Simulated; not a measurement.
# Angle-resolved view of bilayer T-CdCl2, part 2 of 2

How far below the vacuum do the levels of bilayer T-CdCl2 lie, and where along the normal do they sit? Spin–orbit coupling is left out of the bands unless a step names it.

DFT, PBEsol, plane-wave PAW, default files, scalar-relativistic.

So far, gap on the k-mesh (eV): step 2 (relaxation) 3.69.

## Step 3: Layer-resolved bands, DOS and potential (continued)

Regions along c: top from 13.9 to 20.0 Å, middle from 9.8 to 13.9 Å.

States with weight above 0.08 nearest the zero at K of the zone, within the window kept, -6.1 to 5.4 eV (levels that the program groups as degenerate share a row):

| E (eV) | weight, total | weight, top | weight, middle |
| --- | --- | --- | --- |
| -5.99 | 2.00 | 0.90 | 0.20 |
| -3.47 | 2.00 | 0.59 | 0.82 |
| -2.34 | 1.00 | 0.23 | 0.55 |
| -2.25 | 2.00 | 0.71 | 0.58 |
| -2.10 | 1.00 | 0.28 | 0.45 |
| -1.79 | 2.00 | 0.61 | 0.77 |
| -0.44 | 1.00 | 0.36 | 0.27 |
| -0.33 | 2.00 | 0.54 | 0.92 |
| -0.21 | 1.00 | 0.32 | 0.36 |
| 5.41 | 2.00 | 0.68 | 0.63 |

States with weight above 0.08 nearest the zero at Γ of the zone, within the window kept, -6.1 to 5.4 eV (levels that the program groups as degenerate share a row):

| E (eV) | weight, total | weight, top | weight, middle |
| --- | --- | --- | --- |
| -2.90 | 1.00 | 0.29 | 0.42 |
| -2.54 | 1.00 | 0.36 | 0.27 |
| -1.02 | 1.00 | 0.34 | 0.33 |
| -0.78 | 2.00 | 0.43 | 1.15 |
| -0.67 | 2.00 | 0.56 | 0.88 |
| -0.34 | 1.00 | 0.29 | 0.42 |
| -0.13 | 2.00 | 0.69 | 0.62 |
| -0.05 | 2.00 | 0.56 | 0.87 |
| 3.69 | 1.00 | 0.33 | 0.35 |
| 4.33 | 1.00 | 0.35 | 0.30 |

States with weight above 0.08 nearest the zero at M of the zone, within the window kept, -6.1 to 5.4 eV (levels that the program groups as degenerate share a row):

| E (eV) | weight, total | weight, top | weight, middle |
| --- | --- | --- | --- |
| -2.92 | 1.00 | 0.30 | 0.40 |
| -2.67 | 1.00 | 0.33 | 0.34 |
| -1.70 | 1.00 | 0.25 | 0.50 |
| -1.55 | 1.00 | 0.30 | 0.40 |
| -1.47 | 1.00 | 0.33 | 0.34 |
| -1.17 | 1.00 | 0.27 | 0.46 |
| -0.44 | 1.00 | 0.35 | 0.30 |
| -0.22 | 1.00 | 0.32 | 0.37 |
| -0.04 | 1.00 | 0.27 | 0.46 |
| -0.02 | 1.00 | 0.30 | 0.40 |

The largest force component on a free atom is 0.070 eV/Å. The relaxation held a dispersion term that this run leaves out, so the two needn't agree; the term doesn't enter the levels.

## Step 4: Field of 0.05 V/Å

A field of 0.05 V/Å is put across the sheets, as a gate would, with the atoms held; the dipole correction keeps the images out.

Input file input.yaml:

```yaml
crystal:
  lattice:
    - [3.8500000002, 0.0, 0.0]
    - [-1.9250000001, 3.3341978048, 0.0]
    - [0.0, 0.0, 23.73]
  atoms:
    - { symbol: Cl, position: [0.0, 0.0, 0.675623649] }
    - { symbol: Cd, position: [0.3333333333, 0.6666666667, 0.6163664424] }
    - { symbol: Cl, position: [0.6666666667, 0.3333333333, 0.5578218146] }
    - { symbol: Cl, position: [0.3333333333, 0.6666666667, 0.4421781854] }
    - { symbol: Cd, position: [0.6666666667, 0.3333333333, 0.3836335576] }
    - { symbol: Cl, position: [0.0, 0.0, 0.324376351] }
kpoints:
  mp_grid: { grid: [12, 12, 1] }
  band_path:
    path:
      - [0.3333333333333, 0.3333333333333, 0.0]
      - [0.0, 0.0, 0.0]
      - [0.5, 0.0, 0.0]
      - [0.3333333333333, 0.3333333333333, 0.0]
    npoints: 16
scf:
  occupations: { method: fermi_dirac, width: 0.02 }
  n_extra_bands: 10
hamiltonian:
  xc: pbesol
  pseudopotentials: { kind: paw }
output:
  forces: true
  write_potential: true
  volumetric_format: []
  fatbands: true
efield:
  axis: 3
  dipole_correction: true
  amplitude: 0.05
```

Command:

```bash
$ dft run input.yaml --threads 4 --pin off --max-ram 11264MiB --backend cpu --events-out ev --progress --plain --runs-dir out
```

It took 24 s on 4 threads of Arm Neoverse V1, shared host; peak memory 0.77 GiB; 93 s of CPU time.

This step gave:

| Quantity | Value |
| --- | --- |
| free energy | -20617.8414 eV |
| Fermi energy | -0.2829 eV |
| symmetry operations | 6 |
| gap on the k-mesh | 3.684 eV |
| gap on the path | 3.679 eV |
| least direct gap on the path | 3.721 eV |
| valence top on path | 0.005 eV |
| dipole of the cell along the normal | 0.028 e*A |

The electronic bands at the labelled points (eV, zero at the valence-band maximum; v1 is the highest filled band, c1 the lowest empty one):

| point | v4 | v3 | v2 | v1 | c1 |
| --- | --- | --- | --- | --- | --- |
| K | -0.45 | -0.37 | -0.29 | -0.20 | 5.37 |
| halfway | -0.54 | -0.46 | -0.28 | 0.00 | 5.06 |
| Γ | -0.15 | -0.15 | -0.04 | -0.04 | 3.68 |
| halfway | -0.65 | -0.21 | -0.11 | -0.04 | 4.85 |
| M | -0.44 | -0.23 | -0.03 | -0.02 | 4.60 |
| halfway | -0.46 | -0.43 | -0.19 | -0.06 | 5.00 |
| K | -0.45 | -0.37 | -0.29 | -0.20 | 5.37 |

The two runs compared:

| quantity | this run | base run | difference |
| --- | --- | --- | --- |
| gap on the k-mesh (eV) | 3.6837 | 3.6907 | -0.00699 |

The path shows an indirect gap of 3.68 eV (valence top between K and Γ, conduction bottom at Γ). The least direct gap is 3.72 eV.

## Step 5: Field of 0.1 V/Å

A field of 0.1 V/Å is put across the sheets, as a gate would, with the atoms held; the dipole correction keeps the images out.

input.yaml: that of step 4 with these lines changed.

```diff
@@ -35,2 +35,2 @@
   dipole_correction: true
-  amplitude: 0.05
+  amplitude: 0.1
```

Run time: 24 s. Hardware: 4 threads; peak memory 0.76 GiB; 93 s of CPU time.

Numbers from this step:

```
free energy                         : -20617.8435 eV
Fermi energy                        : -0.2798 eV
gap on the k-mesh                   : 3.663 eV
gap on the path                     : 3.660 eV
least direct gap on the path        : 3.675 eV
valence top on path                 : 0.0035 eV
dipole of the cell along the normal : 0.055 e*A
```

The electronic bands at the labelled points (eV, zero at the valence-band maximum; v1 is the highest filled band, c1 the lowest empty one):

| point | v4 | v3 | v2 | v1 | c1 |
| --- | --- | --- | --- | --- | --- |
| K | -0.49 | -0.41 | -0.27 | -0.19 | 5.31 |
| halfway | -0.56 | -0.50 | -0.26 | -0.01 | 5.00 |
| Γ | -0.20 | -0.20 | -0.01 | -0.01 | 3.66 |
| halfway | -0.66 | -0.25 | -0.11 | -0.03 | 4.81 |
| M | -0.47 | -0.27 | -0.02 | -0.02 | 4.58 |
| halfway | -0.50 | -0.45 | -0.18 | -0.06 | 4.97 |
| K | -0.49 | -0.41 | -0.27 | -0.19 | 5.31 |

Side by side:

| quantity | this run | base run | difference |
| --- | --- | --- | --- |
| gap on the k-mesh (eV) | 3.6634 | 3.6907 | -0.0274 |

For the gap on the k-mesh, step 4 gave 3.68 eV; this run, with field along the normal (V/Å) 0.1, gives 3.66 eV.

## Step 6: Field of 0.2 V/Å

A field of 0.2 V/Å is put across the sheets, as a gate would, with the atoms held; the dipole correction keeps the images out.

input.yaml: that of step 5 with these lines changed.

```diff
@@ -35,2 +35,2 @@
   dipole_correction: true
-  amplitude: 0.1
+  amplitude: 0.2
```

Wall time 24 s (4 threads); peak memory 0.76 GiB.

This step gave:

```yaml
free_energy: -20617.8517 eV
fermi_energy: -0.2678 eV
gap_on_the_k_mesh: 3.557 eV
gap_on_the_path: 3.557 eV
least_direct_gap_on_the_path: 3.557 eV
valence_top_on_path: 0 eV
dipole_of_the_cell_along_the_normal: 0.11 e*A
```

The electronic bands at the labelled points (eV, zero at the valence-band maximum; v1 is the highest filled band, c1 the lowest empty one):

| point | v4 | v3 | v2 | v1 | c1 |
| --- | --- | --- | --- | --- | --- |
| K | -0.63 | -0.56 | -0.27 | -0.19 | 5.16 |
| halfway | -0.65 | -0.62 | -0.27 | -0.04 | 4.85 |
| Γ | -0.35 | -0.35 | 0.00 | 0.00 | 3.56 |
| halfway | -0.70 | -0.39 | -0.16 | -0.02 | 4.66 |
| M | -0.58 | -0.41 | -0.05 | -0.02 | 4.46 |
| halfway | -0.64 | -0.56 | -0.21 | -0.08 | 4.84 |
| K | -0.63 | -0.56 | -0.27 | -0.19 | 5.16 |

Side by side:

| quantity | this run | base run | difference |
| --- | --- | --- | --- |
| gap on the k-mesh (eV) | 3.5568 | 3.6907 | -0.134 |

The two runs differ clearly in the gap on the k-mesh: 3.56 eV against 3.69 eV.

## Step 7: Field of 0.3 V/Å

A field of 0.3 V/Å is put across the sheets, as a gate would, with the atoms held; the dipole correction keeps the images out.

input.yaml: that of step 6 with these lines changed.

```diff
@@ -35,2 +35,2 @@
   dipole_correction: true
-  amplitude: 0.2
+  amplitude: 0.3
```

Run time: 24 s. Hardware: 4 threads; peak memory 0.76 GiB; 95 s of CPU time.

This step gave:

- free energy: -20617.8655 eV
- Fermi energy: -0.2542 eV
- gap on the k-mesh: 3.417 eV
- gap on the path: 3.417 eV
- least direct gap on the path: 3.417 eV
- dipole of the cell along the normal: 0.166 e*A

The electronic bands at the labelled points (eV, zero at the valence-band maximum; v1 is the highest filled band, c1 the lowest empty one):

| point | v4 | v3 | v2 | v1 | c1 |
| --- | --- | --- | --- | --- | --- |
| K | -0.80 | -0.71 | -0.28 | -0.20 | 4.98 |
| halfway | -0.77 | -0.72 | -0.28 | -0.08 | 4.67 |
| Γ | -0.51 | -0.44 | 0.00 | 0.00 | 3.42 |
| halfway | -0.75 | -0.56 | -0.20 | -0.03 | 4.49 |
| M | -0.73 | -0.57 | -0.07 | -0.03 | 4.30 |
| halfway | -0.80 | -0.70 | -0.23 | -0.10 | 4.68 |
| K | -0.80 | -0.71 | -0.28 | -0.20 | 4.98 |

The two runs compared:

| quantity | this run | base run | difference |
| --- | --- | --- | --- |
| gap on the k-mesh (eV) | 3.4172 | 3.6907 | -0.274 |

The two runs differ clearly in the gap on the k-mesh: 3.42 eV against 3.69 eV.

## Step 8: Field of 0.4 V/Å

A field of 0.4 V/Å is put across the sheets, as a gate would, with the atoms held; the dipole correction keeps the images out.

input.yaml: that of step 7 with these lines changed.

```diff
@@ -35,2 +35,2 @@
   dipole_correction: true
-  amplitude: 0.3
+  amplitude: 0.4
```

Run time: 25 s. Hardware: 4 threads; peak memory 0.77 GiB; 99 s of CPU time.

This step gave:

```
free energy                         : -20617.8848 eV
Fermi energy                        : -0.2434 eV
gap on the k-mesh                   : 3.263 eV
gap on the path                     : 3.263 eV
least direct gap on the path        : 3.263 eV
dipole of the cell along the normal : 0.221 e*A
```

The electronic bands at the labelled points (eV, zero at the valence-band maximum; v1 is the highest filled band, c1 the lowest empty one):

| point | v4 | v3 | v2 | v1 | c1 |
| --- | --- | --- | --- | --- | --- |
| K | -0.98 | -0.87 | -0.30 | -0.20 | 4.80 |
| halfway | -0.90 | -0.76 | -0.29 | -0.11 | 4.50 |
| Γ | -0.62 | -0.48 | 0.00 | 0.00 | 3.26 |
| halfway | -0.79 | -0.72 | -0.24 | -0.03 | 4.31 |
| M | -0.88 | -0.74 | -0.09 | -0.04 | 4.14 |
| halfway | -0.96 | -0.86 | -0.24 | -0.11 | 4.51 |
| K | -0.98 | -0.87 | -0.30 | -0.20 | 4.80 |

The two runs compared:

| quantity | this run | base run | difference |
| --- | --- | --- | --- |
| gap on the k-mesh (eV) | 3.2631 | 3.6907 | -0.428 |

The two runs differ clearly in the gap on the k-mesh: 3.26 eV against 3.69 eV.

## Step 9: Outcome

* ionisation potential: 7.89 eV
* electron affinity (Kohn–Sham): 4.20 eV

In words: The valence top of bilayer T-CdCl2 lies 7.89 eV below the vacuum and the lowest empty level 4.20 eV. The gap on the path is indirect, from a point between K and Γ to Γ. At 21.2 eV the valence spectrum has its highest listed peaks within 10.8 eV at 0.2 eV (Cl 3p), 1.5 eV (Cl 3p), 2.4 eV (Cl 3p), 3.3 eV (Cl 3p) and 6.1 eV (Cd 4d). At 1486.7 eV the valence spectrum has its highest listed peak within 13 eV at 6.1 eV (Cd 4d). The shell named is the one with most of the intensity, cross sections included, not always the one with most states there. In the main run, from 1486.7 eV towards hard X-rays the Cl 3s share grows by 34 points, as its cross section falls more slowly with photon energy than those of the shells it gains on. With a field of 0.4 V/Å along the normal, the gap moves from 3.69 to 3.26 eV. The in-plane lattice is the parent's, not this functional's own, and band edges are sensitive to such strain. Semilocal functionals put filled localised shells such as Cd 4d too near the top of the filled states. Spin–orbit coupling is left out, which matters for the heavy atoms here. The affinity uses the Kohn–Sham gap, which is too small, so the true affinity is lower and the true ionisation potential usually higher.

[Logs are printed without paths, hosts, clocks, repeated set-up lines and the standing remarks that a program may print on its own settings, such as how far it seeks lower states.]

[Hosts, paths, dates, database ids (printed as entryN), source tags and the programs' standing remarks are cut or masked in the printed files.]

[Maps of the electrostatic potential energy from the program leave out the sawtooth potential of an applied field or a dipole correction, so their vacuum need not be flat; work functions include it.]
